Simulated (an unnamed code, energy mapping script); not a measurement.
## CrCl3 monolayer: exchange couplings from total energies (strain in the plane to area × 0.97)

Wanted: the magnetic order of CrCl3 monolayer, its couplings and an estimate of its ordering temperature, by PBE+U (2.45 eV).

Calculated with the unnamed code; PBE with U = 2.45 eV on Cr d, ortho-atomic projectors; plane waves, U on orthogonalised atomic orbitals unless named otherwise, collinear spin, no spin–orbit coupling.

## (1) The starting structure

The cell holds 8 atoms: 2 Cr and 6 Cl. Cell: a = 5.905 Å, b = 5.905 Å, c = 17.681 Å, α = 90.0°, β = 90.0°, γ = 120.0°. It derives from CrCl3. one layer cut from the bulk crystal, unrelaxed, 15 A of vacuum. Vacuum lies along c.

As a file:

```cif
data_structure
_symmetry_space_group_name_H-M 'P 1'
_symmetry_Int_Tables_number 1
_cell_length_a 5.9054
_cell_length_b 5.9054
_cell_length_c 17.6806
_cell_angle_alpha 90.000
_cell_angle_beta 90.000
_cell_angle_gamma 119.955
_cell_volume 534.22
loop_
_atom_site_label
_atom_site_type_symbol
_atom_site_fract_x
_atom_site_fract_y
_atom_site_fract_z
_atom_site_occupancy
Cr1 Cr 0.48118 0.14909 0.50000 1
Cl2 Cl 0.81461 0.17160 0.57546 1
Cl3 Cl 0.45866 0.81566 0.42454 1
Cl4 Cl 0.45758 0.45891 0.57581 1
Cl5 Cl 0.17135 0.17269 0.42419 1
Cl6 Cl 0.17027 0.81594 0.57546 1
Cl7 Cl 0.81433 0.45999 0.42454 1
Cr8 Cr 0.14775 0.48251 0.50000 1
```

The cell comes from a database of computed structures, and need not be the one that the compound takes in experiment.

This cell differs from the given one by: strain in the plane to area × 0.97. Atoms follow the cell and are not relaxed.

A Hubbard U penalises fractional filling of the shell. It raises the cost of virtual hops to the neighbours, so couplings that rest on such hops usually weaken.

## (2) A run to fix the orbital filling

A corrected shell can settle in several orbital fillings. One parallel run, with an occupation width a fifth wider than the orders use, therefore is to supply the occupation matrices. All orders start from them.

File input.yaml:

```yaml
crystal:
  lattice:
    - [5.9053965829, -2.96431e-05, 0.0]
    - [-2.9486515071, 5.116557739, 0.0]
    - [0.0, 0.0, 17.680622]
  atoms:
    - { symbol: Cr, position: [0.48118025, 0.14908575, 0.500001], spin: 3.0 }
    - { symbol: Cl, position: [0.814605, 0.171603, 0.575459] }
    - { symbol: Cl, position: [0.458663, 0.815661, 0.424543] }
    - { symbol: Cl, position: [0.4575795, 0.4589115, 0.575808] }
    - { symbol: Cl, position: [0.1713545, 0.1726865, 0.424194] }
    - { symbol: Cl, position: [0.170271, 0.815937, 0.575459] }
    - { symbol: Cl, position: [0.814329, 0.459995, 0.424543] }
    - { symbol: Cr, position: [0.14775375, 0.48251225, 0.500001], spin: 3.0 }
magnetization:
  spin_polarized: true
kpoints:
  mp_grid: { grid: [5, 5, 1] }
hamiltonian:
  xc: pbe
  hubbard:
    sites: [{ species: Cr, l: d, u_eff: 2.45 }]
    projectors: ortho-atomic
scf:
  occupations: { method: fermi_dirac, width: 0.048 }
output:
  eigenvalues: true
```

Launch:

```
$ dft run input.yaml --threads 4 --pin off --max-ram 8192MiB --backend cpu --events-out ev --progress --plain --runs-dir out
```

Numbers of over 12 decimals in the logs are rounded to 6 here.

Output:

```text
Warning: crystal.lattice misses the space group found at crystal.symmetry.tolerance 1.0e-5 in a digit that the deck types, which is why this is a warning: making the lattice exact moves one of its numbers by a whole unit of that number's last typed decimal, or more. The operation that it misses by the most changes a squared length by the fraction 1.54e-10. The run uses the lattice that is a stretch of the typed one, with no rotation, onto the one that keeps every operation to a double's rounding (on a very oblique basis the stretch itself rounds by more); the deck's lattice vector that moved farthest moved by 2.27e-10 Å. [rest of the remark cut]
Engine: dft, aarch64-unknown-linux-gnu
Pseudopotentials: kind: paw
Pseudopotential: Cr, paw, valence charge 14, recommended cutoff 420 eV (normal), Cr.paw
Pseudopotential: Cl, paw, valence charge 7, recommended cutoff 420 eV (normal), Cl.paw
Functional definition: PBE
  parameter kappa = 0.804
  parameter beta = 0.066725
  exchange = pbe_x(kappa = kappa, mu = beta*pi^2/3)
  correlation = pbe_c(beta = beta)
Crystal: 8 atoms, lattice volume = 534.224 Å³
Basis set: ecut = 420 eV, 10343 PW (Γ)
Bands: 46, of which v1, the nominal top of the filled ones, is band 35 counted from 1 (34 counted from 0)
Symmetry: 4 space group operations
Space group: C2/m (ITA 12), of the structure as read, at distance tolerance 8.1e-5 Å
Magnetic group: BNS 12.58 (UNI 65), of the structure as read, at distance tolerance 8.1e-5 Å
k-points: 9 of 25
Non-local potential: Cr, projectors of the file, l = 0: 3, l = 1: 2, l = 2: 3, l = 3: 1
Non-local potential: Cl, projectors of the file, l = 0: 2, l = 1: 2, l = 2: 2
PAW form: soft (Blöchl's): semilocal exchange-correlation on the pseudo side does not see the compensation charge
PAW one-centre angular grid: Cr, 590 points (default); XC on 64 Gauss nodes
PAW one-centre angular grid: Cl, 110 points (default); XC on 64 Gauss nodes
Initial density: superposition of atomic densities (neutral atoms: chi_scale 0, normalization atom)
Starting moments: Σ|m| = 6 μB on 2 of 8 sites
Initial wavefunctions: pseudopotential atomic-orbital guess
Functional: x = pbe(κ = 0.804, μ = 0.219515), c = pbe(β = 0.066725)
SCF iter   1: F=—  HF=-13241.154127 eV  |F-HF|=—  |Δ(HF+E_count)|=         —  Δρ=3.88e-2 (↑3.88e-2 ↓2.10e-2)  dr2=2.15e1  dr2_m=9.53e-1  M=6.000 μB ∫|m|=6.421 μB  β_m=0.30  ethr=3.10e-3  ⟨swp⟩=11.3  Hψ=3944  notcnv=0
preconditioner: auto → Resta (q_TF=auto, 1.944 Å⁻¹)  ε∞=2.1  [insulator: Δε(μ)=1.140 eV  Ē_g=11.193 eV  σ=0.048 eV  W_gap=1.00  n_scr=64 (ndim 8)  ℏωp=11.8 eV  f_vac=0.652  D(μ)=0.00/eV (n_scr^D=0)  ε∞_Penn≈2.1  vacuum switching on, ρ_ref=9.1e-3 e/Å³]
[...]
SCF iter  13: F=—  HF=-13238.685792 eV  |F-HF|=—  |Δ(HF+E_count)|=   7.67e-6  Δρ=6.42e-6 (↑6.22e-6 ↓6.42e-6)  dr2=9.56e-7  dr2_m=2.41e-8  M=6.000 μB ∫|m|=6.796 μB  β_m=0.70  ethr=4.13e-9  ⟨swp⟩=2.1  Hψ=1418  notcnv=0  defer=39
iter 14 met the thresholds in force, and the SCF goes on: an eigenvalue changes by 0.13 meV, over its tolerance of 0.06 meV (output.eigenvalues, Limitations)
SCF iter  14: F=-13238.685791 eV  HF=-13238.685791 eV  |F-HF|=1.06e-8  |Δ(HF+E_count)|=   1.64e-7  Δρ=1.42e-6 (↑1.42e-6 ↓1.38e-6)  dr2=6.96e-9  dr2_m=8.09e-9  M=6.000 μB ∫|m|=6.795 μB  β_m=0.84  ethr=1.43e-10  ⟨swp⟩=11.5  Hψ=3354  notcnv=0
SCF iter  15: F=-13238.685791 eV  HF=-13238.685791 eV  |F-HF|=9.09e-11  |Δ(HF+E_count)|=   1.64e-8  Δρ=3.25e-7 (↑3.25e-7 ↓1.91e-7)  dr2=6.23e-10  dr2_m=2.24e-10  M=6.000 μB ∫|m|=6.795 μB  ethr=9.94e-12  ⟨swp⟩=1.0  Hψ=2812  notcnv=0
SCF 1 converged in 15 iterations: F = -13238.685791 eV  dr2 = 6.23e-10
[...]
SCF converged after 15 iterations
an eigenvalue changed by more than its tolerance at an iteration that met the thresholds in force, so the SCF went on 1 time: the last check found none over its tolerance
Magnetization: 6.0000 μB (38.0000 up, 32.0000 down)
Absolute magnetization: 6.7908 μB (∫|ρ↑−ρ↓|, with the PAW one-centre terms)
Spin contamination: 0.1119 ħ² per cell (⟨S²⟩ above its minimum at these occupations)
Per-site moments (μB) at R_I (Å): [(2.723769, 0.959729), (-0.035934, 0.959729), (-0.035934, 0.959729), (-0.036049, 0.960170), (-0.036049, 0.960170), (-0.035934, 0.959729), (-0.035934, 0.959729), (2.723769, 0.959729)]
Free energy (F): -13238.685791 eV
Harris-Foulkes:  -13238.685791 eV  (|F-HF|=9.09e-11)
Internal energy: -13238.685791 eV  (E = F + TS)
E sigma→0 (E₀):  -13238.685791 eV
Fermi energy:    -2.434001 eV
--- Per-component energies (eV) ---
  E_band       = -1305.275119
  E_kinetic    = 1647.908653
  E_local      = -31693.516927  (includes V_loc(G=0)·N_el)
  E_nonlocal   = 333.111773
  E_hartree    = 14978.873636
  E_xc         = -919.377547
  E_vxc        = -1084.671245  (∫ρ·V_xc dr)
  E_hubbard    = 2.767055  (on-site DFT+U / exact-exchange correction)
  E_vhub       = -5.582525  (the Hubbard potential's part of the band-sum identity)
  E_paw        = -6347.609877  (= ΣΔE_a)
  E_vpaw       = -460.274107  (= ΣTr[D̂ρ^β])
  E_aug_tail   = 0.001314  (compensation charges beyond the density's cutoff)
  E_ewald      = 8759.156129
  E_smearing   = -0.000000  (= −TS)
  E_closure    = 0.000000  (closes the sum)
  Σ components = -13238.685791   (vs F -13238.685791, Δ=0.00e0)
--- Band table (eV; the first three rows and the last of 18) ---
  k-point 0 ↑: bands = [... 31 lower, -4.5838, -4.5813, -4.2654, -4.1598, -4.1558, -3.8463, -3.8430, -1.1273, ... 7 higher]
  k-point 1 ↑: bands = [... 31 lower, -4.6500, -4.5975, -4.2051, -4.1973, -4.1791, -3.8522, -3.7403, -1.1300, ... 7 higher]
  k-point 2 ↑: bands = [... 31 lower, -4.6912, -4.5093, -4.2163, -4.1400, -4.1199, -3.9311, -3.6630, -1.1347, ... 7 higher]
  k-point 8 ↓: bands = [... 31 lower, -4.2650, -0.2301, -0.1263, 0.1289, 0.1732, 0.3048, 0.4290, 0.4745, ... 7 higher]
Occupation matrices written to <dir>
```

It took 14 s on 4 threads of Arm Neoverse V1, shared host; peak memory 1.2 GiB; 55 s of CPU time.

Reading the cycles: dr2 is the Hartree energy of the density residual (eV), the measure of convergence; HF is the Harris–Foulkes estimate of the energy, which meets the free energy F at convergence.

Numbers from this step:

```yaml
final_state: ferromagnetic
electrons_in_the_corrected_shells: 4.537, 4.537 e
largest_moment: 2.724 μB
```

## (3) Run 1 (parallel; cell A, 8 atoms)

Each cell gets its own parallel run on the same mesh, so that most of the mesh error cancels in the differences.

input.yaml, the sections that differ from step 2:

```yaml
hamiltonian:
  xc: pbe
  hubbard:
    sites:
      - { species: Cr, l: d, u_eff: 2.45 }
      - { site: 0, l: d, u_eff: 2.45, starting_ns: [{ spin: up, occupation_matrix: cr1_major }, { spin: down, occupation_matrix: cr1_minor }] }
      - { site: 7, l: d, u_eff: 2.45, starting_ns: [{ spin: up, occupation_matrix: cr8_major }, { spin: down, occupation_matrix: cr8_minor }] }
    projectors: ortho-atomic
    occupation_matrices:
      cr1_major:
        matrix:
          - [0.986, 0.0, 0.001, 0.0, 0.0]
          - [0.0, 0.594, 0.001, 0.271, -0.001]
          - [0.001, 0.001, 0.595, 0.0, -0.272]
          - [0.0, 0.271, 0.0, 0.8, 0.001]
          - [0.0, -0.001, -0.272, 0.001, 0.8]
      cr1_minor:
        matrix:
          - [0.077, 0.0, 0.0, 0.0, 0.0]
          - [0.0, 0.202, 0.0, -0.083, 0.0]
          - [0.0, 0.0, 0.201, 0.0, 0.083]
          - [0.0, -0.083, 0.0, 0.141, 0.0]
          - [0.0, 0.0, 0.083, 0.0, 0.141]
      cr8_major:
        matrix:
          - [0.986, 0.0, 0.001, 0.0, 0.0]
          - [0.0, 0.594, 0.001, 0.271, -0.001]
          - [0.001, 0.001, 0.595, 0.0, -0.272]
          - [0.0, 0.271, 0.0, 0.8, 0.001]
          - [0.0, -0.001, -0.272, 0.001, 0.8]
      cr8_minor:
        matrix:
          - [0.077, 0.0, 0.0, 0.0, 0.0]
          - [0.0, 0.202, 0.0, -0.083, 0.0]
          - [0.0, 0.0, 0.201, 0.0, 0.083]
          - [0.0, -0.083, 0.0, 0.141, 0.0]
          - [0.0, 0.0, 0.083, 0.0, 0.141]
scf:
  occupations: { method: fermi_dirac, width: 0.04 }
# crystal, magnetization, kpoints, output: as in step 2
```

Output:

```text
[...]
Warning: crystal.symmetry: narrowed to the stabiliser of the occupation matrices — unitary ops 4 → 2; lowered by the specified shells (site 0, l: d), (site 7, l: d); largest admitted image defect 4.4e-16, smallest excluded 8.7e-4 — at a rounding scale rather than a splitting's, so precision (not physics) most likely lowered the group: (i) a fixed point transcribed at too few decimals — re-emit the block at full precision (to 7 decimals or more, rounded to nearest) from a symmetrised source (a converged report's `n_mat` / `n_mat_spinor`) (of a frozen-density pass: in the run whose state it reads); [rest of the remark cut]
[...]
Crystal: 8 atoms, lattice volume = 534.224 Å³
Basis set: ecut = 420 eV, 10343 PW (Γ)
Bands: 46, of which v1, the nominal top of the filled ones, is band 35 counted from 1 (34 counted from 0)
Symmetry: 2 space group operations
k-points: 13 of 25
[...]
Starting moments: Σ|m| = 6 μB on 2 of 8 sites
[...]
SCF iter   1: F=—  HF=-13242.839280 eV  |F-HF|=—  |Δ(HF+E_count)|=         —  Δρ=4.14e-2 (↑4.14e-2 ↓2.11e-2)  dr2=2.38e1  dr2_m=1.10e0  M=6.000 μB ∫|m|=6.233 μB  β_m=0.30  ethr=3.10e-3  ⟨swp⟩=11.2  Hψ=5686  notcnv=0
[...]
SCF iter  15: F=—  HF=-13238.685678 eV  |F-HF|=—  |Δ(HF+E_count)|=   7.99e-5  Δρ=7.66e-5 (↑7.66e-5 ↓6.72e-5)  dr2=6.72e-7  dr2_m=2.53e-5  M=6.000 μB ∫|m|=6.808 μB  β_m=0.30  ethr=1.43e-10  ⟨swp⟩=2.5  Hψ=2231  notcnv=0
[...]
spin-set hold released at iteration 15 (site moments' squared step at or under half its running peak, from the soft ceiling on): the magnetisation degrees of freedom join the quasi-Newton model from the next iteration; the mixer history was flushed
SCF iter  16: F=—  HF=-13238.685723 eV  |F-HF|=—  |Δ(HF+E_count)|=   4.53e-5  Δρ=6.35e-5 (↑6.35e-5 ↓5.93e-5)  dr2=1.40e-7  dr2_m=1.84e-5  M=6.000 μB ∫|m|=6.806 μB  β_m=0.63  ethr=1.43e-10  ⟨swp⟩=2.9  Hψ=2238  notcnv=0
[...]
SCF iter  20: F=-13238.685791 eV  HF=-13238.685791 eV  |F-HF|=4.43e-9  |Δ(HF+E_count)|=   4.48e-8  Δρ=5.13e-7 (↑3.33e-7 ↓5.13e-7)  dr2=5.16e-9  dr2_m=1.71e-10  M=6.000 μB ∫|m|=6.795 μB  ethr=1.43e-10  ⟨swp⟩=2.3  Hψ=3762  notcnv=0
SCF 1 converged in 20 iterations: F = -13238.685791 eV  dr2 = 5.16e-9
[...]
SCF converged after 20 iterations
Magnetization: 6.0000 μB (38.0000 up, 32.0000 down)
Absolute magnetization: 6.7908 μB (∫|ρ↑−ρ↓|, with the PAW one-centre terms)
[...]
Per-site moments (μB) at R_I (Å): [(2.723776, 0.959729), (-0.035936, 0.959729), (-0.035936, 0.959729), (-0.036051, 0.960170), (-0.036051, 0.960170), (-0.035936, 0.959729), (-0.035936, 0.959729), (2.723776, 0.959729)]
Free energy (F): -13238.685791 eV
[...]
Internal energy: -13238.685791 eV  (E = F + TS)
E sigma→0 (E₀):  -13238.685791 eV
Fermi energy:    -2.429853 eV
[...]
--- Specified on-site occupations, and those of the state reported ---
  electrons in the specified blocks: 9.0740 specified, 9.0748 found
  site 0 (l=d) ↑: largest change of an orbital's occupation 0.0011; electrons 3.7750 specified, 3.7750 found; spectral distance 0.0011
[...]
site 0 (l=d) ↓: largest change of an orbital's occupation 0.0008; electrons 0.7620 specified, 0.7624 found; spectral distance 0.0010
[...]
--- Band table (eV; the first three rows and the last of 26) ---
  k-point 0 ↑: bands = [... 31 lower, -4.5838, -4.5813, -4.2655, -4.1598, -4.1558, -3.8463, -3.8430, -1.1273, ... 7 higher]
  k-point 1 ↑: bands = [... 31 lower, -4.6500, -4.5975, -4.2051, -4.1973, -4.1791, -3.8522, -3.7403, -1.1300, ... 7 higher]
  k-point 2 ↑: bands = [... 31 lower, -4.6912, -4.5093, -4.2163, -4.1400, -4.1199, -3.9311, -3.6630, -1.1348, ... 7 higher]
  k-point 12 ↓: bands = [... 31 lower, -4.4146, -0.1378, -0.1172, 0.0556, 0.1881, 0.2686, 0.4420, 0.5241, ... 7 higher]
Occupation matrices written to <dir>
```

It took 25 s on 4 threads; peak memory 1.3 GiB.

Spin moment in the sphere by atom:

| atom | spin moment in the sphere (μB) |
| --- | --- |
| Cr1 | 2.72 |
| Cl2 | -0.04 |
| Cl3 | -0.04 |
| Cl4 | -0.04 |
| Cl5 | -0.04 |
| Cl6 | -0.04 |
| Cl7 | -0.04 |
| Cr8 | 2.72 |

The run ends ferromagnetic.

## (4) Order 2: compensated +−, cell A of 8 atoms

This order reverses 3 of the 3 neighbours at 3.41 Å, 0 of the 6 neighbours at 5.91 Å and 3 of the 3 neighbours at 6.82 Å, counted for an average magnetic atom.

Edit input.yaml of step 3 so:

```diff
@@ -13,3 +13,3 @@
     - { symbol: Cl, position: [0.814329, 0.459995, 0.424543] }
-    - { symbol: Cr, position: [0.14775375, 0.48251225, 0.500001], spin: 3.0 }
+    - { symbol: Cr, position: [0.14775375, 0.48251225, 0.500001], spin: -3.0 }
 magnetization:
@@ -24,3 +24,3 @@
       - { site: 0, l: d, u_eff: 2.45, starting_ns: [{ spin: up, occupation_matrix: cr1_major }, { spin: down, occupation_matrix: cr1_minor }] }
-      - { site: 7, l: d, u_eff: 2.45, starting_ns: [{ spin: up, occupation_matrix: cr8_major }, { spin: down, occupation_matrix: cr8_minor }] }
+      - { site: 7, l: d, u_eff: 2.45, starting_ns: [{ spin: up, occupation_matrix: cr8_minor }, { spin: down, occupation_matrix: cr8_major }] }
     projectors: ortho-atomic
```

Output:

```text
[...]
Crystal: 8 atoms, lattice volume = 534.224 Å³
Basis set: ecut = 420 eV, 10343 PW (Γ)
Bands: 46, of which v1, the nominal top of the filled ones, is band 35 counted from 1 (34 counted from 0)
Symmetry: 1 space group operations
k-points: 13 of 25 (time reversal used)
[...]
Starting moments: Σ|m| = 6 μB on 2 of 8 sites
[...]
SCF iter   1: F=—  HF=-13242.890078 eV  |F-HF|=—  |Δ(HF+E_count)|=         —  Δρ=3.35e-2 (↑3.35e-2 ↓3.35e-2)  dr2=2.47e1  dr2_m=1.19e0  M=0.000 μB ∫|m|=5.994 μB  β_m=0.30  ethr=3.10e-3  ⟨swp⟩=8.0  Hψ=5315  notcnv=0  defer=6
[...]
SCF iter  20: F=-13238.659189 eV  HF=-13238.659189 eV  |F-HF|=6.13e-10  |Δ(HF+E_count)|=   1.59e-7  Δρ=2.86e-7 (↑2.85e-7 ↓2.86e-7)  dr2=1.76e-10  dr2_m=3.30e-10  M=0.000 μB ∫|m|=6.673 μB  ethr=3.07e-11  ⟨swp⟩=1.5  Hψ=3712  notcnv=0
SCF 1 converged in 20 iterations: F = -13238.659189 eV  dr2 = 1.76e-10
[...]
SCF converged after 20 iterations
Magnetization: 0.0000 μB (35.0000 up, 35.0000 down)
Absolute magnetization: 6.6674 μB (∫|ρ↑−ρ↓|, with the PAW one-centre terms)
[...]
Per-site moments (μB) at R_I (Å): [(2.689901, 0.959729), (-5.545469829495502e-5, 0.959729), (-5.529128174642771e-5, 0.959729), (1.0699739261123771e-7, 0.960170), (8.62703348406132e-8, 0.960170), (5.571904438086978e-5, 0.959729), (5.5551257392893516e-5, 0.959729), (-2.689902, 0.959729)]
Free energy (F): -13238.659189 eV
[...]
Internal energy: -13238.659189 eV  (E = F + TS)
E sigma→0 (E₀):  -13238.659189 eV
Fermi energy:    -2.518580 eV
[...]
--- Specified on-site occupations, and those of the state reported ---
  electrons in the specified blocks: 9.0740 specified, 9.0805 found
[...]
--- Band table (eV; the first three rows and the last of 26) ---
  k-point 0 ↑: bands = [... 31 lower, -4.3293, -4.3270, -3.9660, -3.9645, -1.0660, -1.0658, 0.0858, 0.2485, ... 7 higher]
  k-point 1 ↑: bands = [... 31 lower, -4.4655, -4.4027, -4.0276, -3.9321, -1.1072, -1.0788, 0.1266, 0.2347, ... 7 higher]
  k-point 2 ↑: bands = [... 31 lower, -4.4895, -4.3736, -4.0853, -3.9260, -1.1219, -1.1090, 0.1050, 0.2011, ... 7 higher]
  k-point 12 ↓: bands = [... 31 lower, -4.5218, -4.3378, -4.0622, -3.9035, -1.1546, -1.0676, 0.1263, 0.2169, ... 7 higher]
Occupation matrices written to <dir>
```

Elapsed: 37 s, on 4 threads; peak memory 1.2 GiB; 2.4 min of CPU time.

Spin moment in the sphere by atom:

| atom | spin moment in the sphere (μB) |
| --- | --- |
| Cr1 | 2.69 |
| Cl2 | 0.00 |
| Cl3 | 0.00 |
| Cl4 | 0.00 |
| Cl5 | 0.00 |
| Cl6 | 0.00 |
| Cl7 | 0.00 |
| Cr8 | -2.69 |

The run ends antiferromagnetic, 13.30 meV a magnetic atom above the parallel order of its cell.

[end of part 1 of 2]

[Logs and program files are shortened in this print: banners, set-up blocks, solver, clock and traceback lines can be left out without a mark of their own.]

[Logs are printed without paths, hosts, clocks, repeated set-up lines and the standing remarks that a program may print on its own settings, such as how far it seeks lower states.]

[Hosts, paths, dates, database ids (printed as entryN), source tags and the programs' standing remarks are cut or masked in the printed files.]

[Where a cell is said to come from a database of computed structures, the database is the Materials Project.]
